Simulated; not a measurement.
# The substitutional impurity Ca_Mg in MgO (Fm-3m) at charge +1, part 2 of 2

One charge state (+1) of a substitutional impurity in MgO (Fm-3m), run in a cell of 54 host atoms with 1 Mg taken out and 1 Ca put in.

Plane-wave PAW DFT, r2SCAN; relaxation and single points of a defect supercell at fixed charge in a uniform background.

So far: The starting structure; Geometry, r2SCAN.

### 3. Single point

Level of this step: plane-wave PAW DFT, r2SCAN; single point of a charged defect supercell on the structure relaxed with r2SCAN; PAW set soft_1.

Defect states can disperse in a cell of this size, so the energy is taken again at a 2×2×2 shifted mesh, on the relaxed structure. This run also reports how far each state near the gap is spread, and the spin density at the nuclei.

The sampling is now a 2×2×2 shifted mesh.

qp1_M1.point/input.yaml

```yaml
crystal:
  checkpoint: "../qp1_M1.relax.run"
  host: checkpoint
total_charge: 1
basis:
  ecutwfc: 500
  xc_grid: 2
hamiltonian:
  xc: r2scan
  pseudopotentials: { kind: paw, paw: { folder: soft_1 } }
kpoints:
  mp_grid: { grid: [2, 2, 2], shift: [0.5, 0.5, 0.5] }
magnetization:
  spin_polarized: true
  initial_magnetization: 1
  spin_locking: { lock_magnetization: hard }
scf:
  occupations: { method: fermi_dirac, width: 0.01 }
  max_iter: 100
output:
  forces: true
  eigenvalues: true
  charged_corrections:
    epsilon: 3.24
    static_epsilon: 10.37
    defect_position: [0.666667, 0.666667, 0.333333]
  eigenstates: { localisation: true }
  populations: true
  efg: {}
  band_densities: [{ bands: [v1, v1] }, { bands: [c1, c1] }]
  write_density: true
  write_potential: true
  volumetric_format: npy
checkpoint:
  read: "../qp1_M1.relax.run"
  write: "../qp1_M1.point.run"
  compress: false
  write_wavefunctions: false
  write_every: 100000
```

Launch:

```
> dft run input.yaml --threads 4 --pin off --max-ram 7536MiB --backend cpu --events-out ev --progress --plain --runs-dir out
```

Numbers of over 12 decimals in the logs are rounded to 6 here.

The program printed:

```text
[...]
crystal.checkpoint: the structure is that of <dir>, a `relax` run, at its step 6: its result, under r2scan at a charge of 1 e; 54 atoms read, 0 with a starting moment; crystal.structure_sha256 for this input is
[...]
Crystal: 54 atoms, lattice volume = 502.776 Å³
Basis set: ecut = 500 eV, 12675 PW (Γ), exchange–correlation on 144×144×144 points (8 copies of the dense FFT grid, shifted against one another)
Bands: 270, of which v1, the nominal top of the filled ones, is band 216 counted from 1 (215 counted from 0)
Symmetry: 1 space group operations
[...]
k-points: 4 of 8 (time reversal used)
[...]
Stability of the state it starts from, as read at its close in the collinear treatment: not read, because the mixer in use, unlike msr1, does not test its closes by its own steps (another_mixer); its run was given moments
Starting moments: Σ|m| = 1 μB on 54 of 54 sites; this step starts from the density that it was given
[...]
SCF iter  16: F=-67357.092975 eV  HF=-67357.092975 eV  |F-HF|=7.13e-10  |Δ(HF+E_count)|=   2.40e-9  Δρ=9.33e-7 (↑8.57e-7 ↓9.33e-7)  dr2=1.22e-8  dr2_τ=1.46e-10  dr2_m=1.43e-10  M=1.000 μB ∫|m|=1.137 μB  ethr=7.30e-12  ⟨swp⟩=6.1  Hψ=10069  notcnv=0
SCF 1 converged in 16 iterations: F = -67357.092975 eV  dr2 = 1.22e-8
[...]
this state was not tested for a lower state beside it, because the mixer in use, unlike msr1, does not test its closes by its own steps (another_mixer; see scf.mixing.algorithm and scf.lower_state_search)
SCF converged after 16 iterations
Magnetization: 1.0000 μB (216.0000 up, 215.0000 down)
Absolute magnetization: 1.1374 μB (∫|ρ↑−ρ↓|, with the PAW one-centre terms)
[...]
Per-site moments (μB) at R_I (Å): [(-0.000188587, 0.832162), (0.036041, 0.859676), (-0.000360779, 0.866533), [... 51 left out ...]
Free energy (F): -67357.092975 eV
[...]
Internal energy: -67357.082834 eV  (E = F + TS)
E sigma→0 (E₀):  -67357.087905 eV
Entropy (-TS):   -0.010141 eV (-0.188 meV/atom)
Fermi energy:    7.696263 (↑ 10.908879, ↓ 7.659673) eV
[...]
--- Forces (eV/Å), atoms counted from 1 ---
  atom   1  Mg    -0.04260858    -0.00472484     0.01733706
  atom   2  O     -0.00413811     0.00496248    -0.01364435
  [... 25 atoms left out ...]
  atom  28  O     -0.04146432    -0.01209052    -0.00507568
  [... 3 atoms left out ...]
  atom  32  O     -0.00829514     0.03314851    -0.00881739
  [... 1 atom left out ...]
  atom  34  O      0.00440636     0.01143243     0.04140296
  atom  35  Mg     0.03116597     0.00131096    -0.03394364
  [... 8 atoms left out ...]
  atom  44  O     -0.00356424    -0.01240164    -0.04324477
  [... 1 atom left out ...]
  atom  46  O      0.00810608    -0.03388830     0.00692279
  atom  47  Mg    -0.01701560     0.00554302    -0.03448266
  [... 2 atoms left out ...]
  atom  50  O      0.04307150     0.01150214     0.00743592
  atom  51  Ca    -0.00197280    -0.00046443     0.00234281
  [... 1 atom left out ...]
  atom  53  Mg     0.02234006     0.00138088    -0.00946950
  [... 1 atom left out ...]
  max |Σ_I F_I| component: 1.80e-2 eV/Å
--- PAW observables at the nuclei: V_zz in 10²¹ V/m², potentials from the cell's mean, atoms counted from 1 ---
  [... 54 lines on atoms farther from the defect left out ...]
  atom  28  O  V_zz =    -2.156563   η = 0.1539   by run symmetry: allowed
            electrostatic potential = -624.451354 V   contact ρ = 2153.884214 e/Å³   contact ρ_s (e/Å³): all electrons +0.045770, valence +0.137167
  [... 6 lines on atoms farther from the defect left out ...]
  atom  32  O  V_zz =    -2.267232   η = 0.1926   by run symmetry: allowed
[...]
atom  34  O  V_zz =    -2.166554   η = 0.1554   by run symmetry: allowed
[...]
atom  35  Mg V_zz =    -0.248756   η = 0.9313   by run symmetry: allowed
[...]
atom  44  O  V_zz =    -2.163017   η = 0.1511   by run symmetry: allowed
[...]
atom  46  O  V_zz =    -2.271502   η = 0.1940   by run symmetry: allowed
[...]
atom  47  Mg V_zz =    +0.254927   η = 0.7998   by run symmetry: allowed
[...]
atom  50  O  V_zz =    -2.154236   η = 0.1535   by run symmetry: allowed
[...]
atom  51  Ca V_zz =    -0.118152   η = 0.5404   by run symmetry: allowed
[...]
atom  53  Mg V_zz =    +0.251241   η = 0.7106   by run symmetry: allowed
[...]
--- Charged-cell corrections in eV (Makov–Payne, q = +1.000 e, ε = 3.240 of the electrons, 10.370 with the ions) ---
[...]
E_corr1          = +0.807157  (monopole, q²α_M/2εL)
  F Makov-Payne    = n/a  (the rows are of the electrons' constant alone; dft place-levels tells what screens the charge)
[...]
--- Band table (eV; the first three rows and the last of 8) ---
[...]
[... further k-points left out ...]
--- Löwdin populations: 54 sites ---
  site symbol       q [e]    m [muB]
     0     Mg      8.4293    -0.0019
     1      O      7.4001     0.0395
  [... 25 atoms left out ...]
    27      O      7.3807     0.0566
  [... 3 atoms left out ...]
    31      O      7.3838     0.0520
  [... 1 atom left out ...]
    33      O      7.3810     0.0561
    34     Mg      8.4314    -0.0021
  [... 8 atoms left out ...]
    43      O      7.3811     0.0559
  [... 1 atom left out ...]
    45      O      7.3840     0.0517
    46     Mg      8.4317    -0.0020
  [... 2 atoms left out ...]
    49      O      7.3811     0.0559
    50     Ca      8.3100    -0.0008
  [... 1 atom left out ...]
    52     Mg      8.4318    -0.0020
  [... 1 atom left out ...]
  spilling = 0.008754 (of n_electrons = 431.000000)
--- Band densities, each state counted as filled ---
  window                                       electrons  max residual (eV)  cut levels
  bands: [v1, v1]                    1.000000 + 1.000000             1.8e-4           0
  bands: [c1, c1]                    1.000000 + 1.000000             1.1e-4           0
```

The job ended after 3.7 min (4 threads of Arm Neoverse V1, shared host; peak memory 3.9 GiB; 14 min of CPU time).

Under r2SCAN at a 2×2×2 shifted mesh the largest force component on this structure is 0.06 eV/Å.

States next to the filling edge at the first k-point, on the run's own zero (eigenstates.tsv). The participation number counts the atoms that a state is spread over, of 54; bands count from 0.

```tsv
spin	band	energy (eV)	occupation	participation	largest share on	share
down	208	7.336	1.00	24.1	O22	0.07
down	209	7.342	1.00	23.3	O44	0.09
down	210	7.343	1.00	21.4	O32	0.09
down	211	7.436	1.00	29.6	O28	0.05
down	212	7.506	1.00	30.6	O26	0.04
down	213	7.509	1.00	30.3	O26	0.04
down	214	7.829	0.00	29.1	O32	0.05
down	215	7.835	0.00	28.8	O12	0.05
down	216	14.101	0.00	53.5	O26	0.02
down	217	15.915	0.00	5.8	Ca51	0.40
down	218	15.989	0.00	3.4	Ca51	0.53
up	210	7.265	1.00	21.0	O32	0.10
up	211	7.385	1.00	30.6	O36	0.04
up	212	7.415	1.00	30.6	O52	0.04
up	213	7.418	1.00	30.7	O52	0.04
up	214	7.730	1.00	29.7	O12	0.04
up	215	7.733	1.00	29.8	O32	0.04
up	216	14.079	0.00	53.5	O26	0.02
up	217	15.907	0.00	6.3	Ca51	0.38
up	218	15.980	0.00	3.4	Ca51	0.53
up	219	15.983	0.00	3.5	Ca51	0.53
up	220	16.029	0.00	30.9	Ca51	0.13
```

Löwdin populations of the atoms near the centre, and their excess over far atoms of the same element, which can also hold differences between inequivalent host sites (the log counts sites from 0):

```tsv
atom	distance from the centre (Å)	electrons	excess
Ca51	0.01	8.310	-
O34	2.21	7.381	-0.020
O46	2.21	7.384	-0.017
O28	2.21	7.381	-0.021
O50	2.21	7.381	-0.020
O44	2.21	7.381	-0.020
O32	2.22	7.384	-0.018
Mg53	3.00	8.432	0.001
```

The largest moments in the atoms' spheres: O28 0.05, O34 0.05, O44 0.05, O50 0.05, O32 0.05, O46 0.05 μB.

Contact couplings A = (2/3) μ0 ge μB gN μN ρs / (2S h), for each element's most abundant magnetic isotope:

```tsv
atom	isotope	distance from the centre (Å)	contact spin density (e/Å³)	A (MHz)
O28	17O	2.21	0.0458	-4.1
O34	17O	2.21	0.0453	-4.1
O44	17O	2.21	0.0451	-4.1
O50	17O	2.21	0.0451	-4.0
O32	17O	2.22	0.0414	-3.7
O46	17O	2.21	0.0411	-3.7
O12	17O	4.70	0.0337	-3.0
O18	17O	4.70	0.0334	-3.0
Ca51	43Ca	0.01	-0.0620	2.8
O24	17O	4.70	0.0288	-2.6
```

Spin density in the ac plane at fractional y = 0.667, through the centre, with atoms of Mg and Ca within 0.45 Å of it.

Ten even steps from '_' (-0.65 × 1e-3 e/Å³) to '@' (1.13 × 1e-3 e/Å³), each cell a mean:
```
::::::::......----::::::......::--::::::......::--
::::::::::::::::::::::::::::::::::::--::::::::::::
..::::::::::::....::::::::----::..::::::::------..
..::::::..::::..__..::::..::::::....::::::::--::..
....::::..::::::....----::::::::....::--::::::::..
....::::::::::::::::------::::::::::::----::::::::
--::::..::::::::::::::::::::::::::::::::::::::::--
----::..__..::::----::..__..::::----::..__....::--
----::......::------::........::----::::......::--
::::::::::--::::::::::....::::....::::::::::--::::
..::::::::----............::--..____..::::::----..
__::::::::::--..__........::::..____..::....::::..
..::--::::::::::....::::::..::::____::--::..::::..
..::----::::::::::..::--::::--++::..::----::::::::
--::::::::::::::--::........==@@**::..::......::::
----::......::::----..______..++++--::..______::--
--::::::....::------::..____....::##%%::..____..--
::::::::::::::::::::::::::::::....++##==::::::....
..::::::::----....::::::::----::....--::::::--::..
__::::::..::::..__..::::..::::..____::::....::::..
..::----::::::::....----::..::..____::--::........
..::------::::::::..------::::::..__..::::....::::
--::::::::::::::--::::::::::::::--::..........::--
----::......::------::..__..::------::..____..::--
```
Columns run along a (8.9 Å), rows up along c (8.9 Å). Atoms in or near the plane, at fractional coordinates: Mg at (0.00, 0.00), Mg at (0.00, 0.33), Mg at (0.00, 0.67), Mg at (0.33, 0.00), Mg at (0.33, 0.33), Mg at (0.33, 0.67), Mg at (0.67, 0.00), Ca at (0.67, 0.33), Mg at (0.67, 0.67).

Valence density in the ac plane at fractional y = 0.667, through the centre, with atoms of Mg and Ca within 0.45 Å of it. It is the smooth field of the valence electrons, not physical close to the nuclei.

Values in e/Å³, 13 rows by 16 columns, each cell a mean:
```
11  2  0  0  1  9  4  0  0  0  6  9  0  0  0  2
 0  0  0  0  0  0  0  0  0  0  0  0  0  0  0  0
 0  0  0  0  0  0  0  0  0  0  0  0  0  0  0  0
 5  0  0  0  5  9  1  0  0  1 10  3  0  0  0  7
16  2  0  0  3 17  5  0  0  1 12 11  0  0  0  7
 1  0  0  0  0  0  1  0  0  0  0  1  0  0  0  0
 0  0  0  0  0  0  0  0  0  0  0  0  0  0  0  0
 1  0  0  0  2  2  0  0  0  2  3  1  0  0  0  3
18  2  0  0  5 20  4  0  0  2  6  4  1  0  0  9
 4  1  0  0  0  3  2  0  0  0  2  3  1  0  0  0
 0  0  0  0  0  0  0  0  0  0  0  0  0  0  0  0
 0  0  0  0  1  0  0  0  0  0  0  0  0  0  0  1
12  1  0  0  5 16  2  0  0  2 15  6  0  0  0 10
```
Columns run along a (8.9 Å), rows up along c (8.9 Å). Atoms in or near the plane, at fractional coordinates: Mg at (0.00, 0.00), Mg at (0.00, 0.33), Mg at (0.00, 0.67), Mg at (0.33, 0.00), Mg at (0.33, 0.33), Mg at (0.33, 0.67), Mg at (0.67, 0.00), Ca at (0.67, 0.33), Mg at (0.67, 0.67).

Electrostatic potential energy in the ac plane at fractional y = 0.667, through the centre, with atoms of Mg and Ca within 0.45 Å of it. With pseudopotentials it is smooth inside the atoms' cores, unlike the true potential.

Values in eV, 13 rows by 16 columns, each cell a mean:
```
-56 -23   8  10  -5 -48 -37   4  11   3 -38 -52  -5  10   9 -19
  4   3   9  11  11   6   3   8  11  11   8   2   6  10  12  10
  9  11  11   8   3   7  11  11   9   5   4  10  11  10   7   4
-31   5  11   3 -38 -46  -4  10   8 -18 -53 -19   8  10  -4 -47
-69 -20   9   9 -20 -66 -38   5  10  -3 -54 -59  -4  10   5 -39
 -8  -3   8  12   9  -3  -6   6  11  10   3  -8   3  10  11   6
 10  10  11  10   9  10  10  10   9   7   7   9  10  11   9   9
-12   8  11   4 -21 -19   6  10   6 -14 -26  -4   9  10   0 -26
-70 -16   9   6 -38 -73 -30   7   8 -16 -58 -46  -3   9   1 -52
-30 -14   7  11   4 -25 -22   5  10   6 -15 -29  -7   8  10  -1
  9   8  10  11  10   9   8  10  11  10   9   6   7   9  10  10
  4  11  11   6  -5  -1   9  12   9   0  -4   7  11  10   4  -5
-53  -4  10   5 -40 -65 -18   9   9 -19 -65 -34   6  10  -2 -56
```
Columns run along a (8.9 Å; values clipped at the 3rd and 97th percentile), rows up along c (8.9 Å). Atoms in or near the plane, at fractional coordinates: Mg at (0.00, 0.00), Mg at (0.00, 0.33), Mg at (0.00, 0.67), Mg at (0.33, 0.00), Mg at (0.33, 0.33), Mg at (0.33, 0.67), Mg at (0.67, 0.00), Ca at (0.67, 0.33), Mg at (0.67, 0.67).

From the caveats of place-levels on the r2SCAN run of this state at a 2×2×2 shifted mesh, each cut to its opening words:

- charge +1 (1 μB): it parts from the run at its places by a charge that spreads by about 2.9 Å along one vector (1.3 Å or more is wide), by its potential at epsilon 3.24, taken [...]
- charge +1 (1 μB): a band-filling correction moves a carrier to the host's band edge, which changes its energy by -0.257 eV
- charge +1 (1 μB): its alignment with the host at atomic sites is doubtful: the cell is too small to show whether the defect's potential has decayed: take a larger one
- charge +1 (1 μB): its moments are held at its close (magnetization.spin_locking), by a field of 0.037 eV a Bohr magneton, and its energy and levels are of the state that this [...]
- charge +1 (1 μB): flagged: stability check not made

### 4. Summary of results

| Quantity | Value |
| --- | --- |
| charge | +1 |
| total moment | 1.00 μB, locked in the input |
| energy gained in the first finished relaxation of this state as set up | 1.59 eV, from the randomly displaced start |
| largest displacement from the ideal sites | 0.11 Å |
| neighbours of Ca51 | O 2.21, O 2.21, O 2.21, O 2.21, O 2.21, O 2.21 Å |
| move of Ca51 off its site | 0.00 Å |
| states at the filling edge | filled in part |
| largest moment in an atom's sphere | 0.05 μB on O28; 5 others come within a tenth of that |

In words: At charge +1 the cell relaxes by 1.59 eV from its start (a figure that depends in part on that start) in its first finished relaxation; after the last one (r2SCAN) atoms stand up to 0.11 Å from the ideal sites. place-levels (r2SCAN) holds charge +1 at 1 μB, and puts (+1/0) at 0.00 eV (with band filling) above the valence top, with a gap of 5.68 eV. The energy fell by 1.588 eV from the randomly displaced start; against the sites as typed, O46 ends farthest off, by 0.11 Å, once the mean shift is taken out. Against a neutral run at the same places, place-levels reads the difference in charge as wide (2.88 Å where it is widest against the cell, wide from 1.26 Å); the carrier so read can be that of either run. Under r2SCAN at a 2×2×2 shifted mesh, some levels at the filling edge are filled in part, under a smearing of 0.01 eV. Under r2SCAN at a 2×2×2 shifted mesh, the place-levels run that reads this state adds a band-filling term of -0.26 eV, which it does where it finds carriers beyond a band edge of the host. Under r2SCAN the spin or a carrier reads as spread out; as far as it is, those hyperfine couplings shrink as the cell grows and aren't those of a centre alone. What this leaves open: the images are only 8.9 Å apart; r2SCAN makes the gap too small and tends to spread out bound carriers.

[Logs are printed without paths, hosts, clocks, repeated set-up lines and the standing remarks that a program may print on its own settings, such as how far it seeks lower states.]

[Hosts, paths, dates, database ids (printed as entryN), source tags and the programs' standing remarks are cut or masked in the printed files.]

[A defect's name tells the site on which it was built; relaxed atoms can leave that site.]

[For some hosts the program warned that the k-mesh of the response run may be too coarse for force constants and the static dielectric constant; such warnings are not shown here.]
